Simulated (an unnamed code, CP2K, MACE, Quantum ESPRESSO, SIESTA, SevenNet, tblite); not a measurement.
**Cu3Au-type HfIr3, an end member of the HfIr3–NbIr3 series (32 atoms) under volume change, by several methods**

Aim: pressure against volume for Cu3Au-type HfIr3, an end member of the HfIr3–NbIr3 series (32 atoms), with plane waves as the reference.

Results are calculated, not measured.

## 1. The cell

The cell holds 32 atoms (8 Hf and 24 Ir), with edges of 7.85, 7.85 and 7.85 Å. Recipe: Cu3Au-type HfIr3, 2 x 2 x 2 conventional cells, 0 of 8 Hf sites given to Nb at random (x = 0.000), lattice by Vegard's rule (cell 3.926, 3.926, 3.926, 90, 90, 90); not relaxed, displaced by a Gaussian of 0.02 Å. Then the atoms were relaxed with SevenNet 0 in the fixed cell.

Bonds by pair of elements; cutoffs follow the first minimum of g(r), held within bounds set by covalent radii, and pairs that aren't listed don't count as bonded (cutoffs were set anew for this text, so counts can differ from the run's own analysis):

| pair A-B | cutoff (Å) | bonds | mean length (Å) | spread (Å) | shortest (Å) | B about A | A about B |
| --- | --- | --- | --- | --- | --- | --- | --- |
| Ir-Ir | 3.18 | 96 | 2.78 | 0.002 | 2.77 | 8 | 8 |
| Ir-Hf | 3.18 | 96 | 2.78 | 0.002 | 2.77 | 4 | 12 |
| Hf-Hf | 4.4 | 24 | 3.93 | 0.003 | 3.92 | 6 | 6 |

## 2. The reference input

Quantum ESPRESSO 7.5: Kohn-Sham DFT, PBE, SSSP efficiency 1.3.0 pseudopotentials, plane waves. Its input, pw.in, for the unchanged cell:

```
&control
  calculation = 'scf'
  pseudo_dir = './pseudo'
  outdir = './tmp'
  disk_io = 'none'
  tprnfor = .true.
  tstress = .true.
/
&system
  ibrav = 0
  nat = 32
  ntyp = 2
  ecutwfc = 60
  ecutrho = 480
  nosym = .true.
  occupations = 'smearing'
  smearing = 'fd'
  degauss = 0.003675
/
&electrons
  conv_thr = 1.6e-07
  electron_maxstep = 100
  mixing_beta = 0.2
  mixing_mode = 'local-TF'
  diagonalization = 'david'
/
ATOMIC_SPECIES
Hf 178.490 Hf.upf
Ir 192.217 Ir.upf
CELL_PARAMETERS angstrom
7.85200 0.00000 0.00000
0.00000 7.85200 0.00000
0.00000 0.00000 7.85200
ATOMIC_POSITIONS crystal
Hf 0.00021 0.99972 0.99966
Ir 0.00088 0.24987 0.24922
Ir 0.25103 0.99972 0.24944
Ir 0.25030 0.24959 0.99934
[... 26 atom lines left out ...]
Ir 0.75017 0.49964 0.74957
Ir 0.75079 0.74973 0.49964
K_POINTS gamma
```

```console
$ OMP_NUM_THREADS=1 mpirun -np 4 pw.x -in pw.in > output.txt
```

Wall time 83 s (4 MPI ranks of Arm Neoverse V1, shared host); peak memory 2.3 GiB; 5.5 min of CPU time.

It converged with an r.m.s. force component of 0.022 eV/Å and a pressure of 7.0 GPa.

## 3. Programs and settings

Every level solves the same cells as single points. CPU time is summed over a level's finished runs, on a host shared with the other runs, so it is rough; the force column is the median over cells of the r.m.s. difference of force components from the reference.

```
                level                      basis or training data  k-points  runs finished  CPU time  peak memory (GiB)  force difference (meV/Å)
              QE, PBE     plane waves, SSSP efficiency, 60/480 Ry         Γ         5 of 5    28 min                2.4                 reference
CP2K double zeta, PBE        DZVP-UZH, GTH-PBE potentials, 600 Ry         Γ         5 of 5         -                  -                       2.2
      SIESTA DZP, PBE    DZP orbitals, shift 0.01 Ry, mesh 300 Ry         Γ         5 of 5         -                  -                       4.9
      tblite GFN1-xTB  tight binding with its own dispersion term         Γ         5 of 5         -                  -                       7.5
    MACE MP-0b2 small          trained on PBE(+U) plane-wave data         -         5 of 5         -                  -                       8.1
           SevenNet 0          trained on PBE(+U) plane-wave data         -         5 of 5         -                  -                        11
```

The reference's own r.m.s. force component runs from 17 to 27 meV/Å over these cells. SevenNet 0 relaxed the atoms, so in the cells that it relaxed its own forces are small, and its entry isn't an independent test there.

## 4. Pressure against volume

The cell is scaled evenly with fractional positions held. The unchanged volume is 15.128 Å³ an atom. Pressures in GPa:

| level | -6 % | -3 % | 0 | +3 % | +6 % |
| --- | --- | --- | --- | --- | --- |
| QE, PBE | 29.31 | 17.21 | 6.97 | -1.73 | -9.06 |
| CP2K double zeta, PBE | 26.36 | 14.43 | 4.34 | -4.19 | -11.37 |
| SIESTA DZP, PBE | 27.87 | 14.84 | 4.38 | -4.04 | -11.95 |
| tblite GFN1-xTB | 35.08 | 24.92 | 16.69 | 9.82 | 4.49 |
| MACE MP-0b2 small | 35.43 | 21.55 | 9.73 | -0.16 | -8.30 |
| SevenNet 0 | 31.66 | 19.88 | 9.78 | 0.97 | -6.61 |

Energy less that of the unchanged cell at the same level, in meV an atom:

| level | -6 % | -3 % | +3 % | +6 % |
| --- | --- | --- | --- | --- |
| QE, PBE | 103.07 | 35.92 | -8.87 | 5.31 |
| CP2K double zeta, PBE | 83.50 | 26.19 | 0.14 | 22.48 |
| SIESTA DZP, PBE | 86.97 | 27.30 | 0.35 | 23.09 |
| tblite GFN1-xTB | 142.89 | 58.47 | -37.42 | -57.64 |
| MACE MP-0b2 small | 124.02 | 43.83 | -13.11 | -0.73 |
| SevenNet 0 | 114.18 | 41.69 | -14.95 | -6.68 |

## 5. Moduli

From the three volumes nearest the unchanged one: B from the slope of pressure against ln V and from the curvature of the energy, the pressure that the slope of the energy implies, and the volume change at which the printed pressure crosses zero (a dash if it doesn't within the range).

| level | B from pressures (GPa) | B from energies (GPa) | printed pressure (GPa) | pressure from energies (GPa) | zero pressure at (%) |
| --- | --- | --- | --- | --- | --- |
| QE, PBE | 315.6 | 318.3 | 6.97 | 7.91 | +2.4 |
| CP2K double zeta, PBE | 310.5 | 309.7 | 4.34 | 4.60 | +1.5 |
| SIESTA DZP, PBE | 314.7 | 325.4 | 4.38 | 4.76 | +1.5 |
| tblite GFN1-xTB | 251.7 | 247.7 | 16.69 | 16.92 | - |
| MACE MP-0b2 small | 361.9 | 361.4 | 9.73 | 10.05 | +2.9 |
| SevenNet 0 | 315.1 | 314.7 | 9.78 | 10.00 | +3.4 |

As a check by hand on the reference: from -3 to +3 % the pressure falls by 18.94 GPa while ln V grows by 0.0600, a ratio of 315.5 GPa.

## 6. Outcome

The plane-wave reference (PBE) gives a bulk modulus of 315.6 GPa from its pressures, at a volume where its pressure is 6.97 GPa; that pressure crosses zero at +2.4 %. Other programs at PBE: CP2K double zeta, PBE 310.5 GPa (-2 %) and SIESTA DZP, PBE 314.7 GPa (+0 %); their pressures lie -2.63 to -2.59 GPa from the reference's. Learned potentials: MACE MP-0b2 small 361.9 GPa (+15 %) and SevenNet 0 315.1 GPa (+0 %); their pressures lie +2.76 to +2.82 GPa from the reference's.

Tight binding: tblite GFN1-xTB 251.7 GPa (-20 %); its pressure lies +9.72 GPa from the reference's. The moduli are read at one volume but at unlike pressures, and a cell under tension is as a rule softer than one under compression. Moduli from the energies run from 248 to 361 GPa, within 10 % of those from pressures.

Caveats: Atoms are held in fractional coordinates, so these moduli are upper bounds to relaxed ones. Three points at finite strain give rough moduli, at the given volume rather than at zero pressure. Pressures at a fixed plane-wave cutoff or in a small atom-centred basis hold some basis error. The reference samples only Γ, in a cell whose shortest periodic width is 8 Å. Spin–orbit coupling is left out, which matters for the levels of the heavy elements. The reference isn't exact: its cutoffs and mesh weren't converged further here. SIESTA's automatically made basis is far from complete, and its potentials were converted by us (checked for H, C, O, Si, Ge and Ca alone). The learned potentials mimic data converged in k, so the sampling error of the reference's coarse mesh counts against them here, while programs on the same mesh share it. The reference has no spin polarisation, so local moments can't form. Where levels are smeared, the DFT runs use Fermi–Dirac occupations at 580 K (0.05 eV), and energies are free energies.

[Logs are printed without paths, hosts, clocks, repeated set-up lines and the standing remarks that a program may print on its own settings, such as how far it seeks lower states.]

[Hosts, paths, dates, database ids (printed as entryN), source tags and the programs' standing remarks are cut or masked in the printed files.]
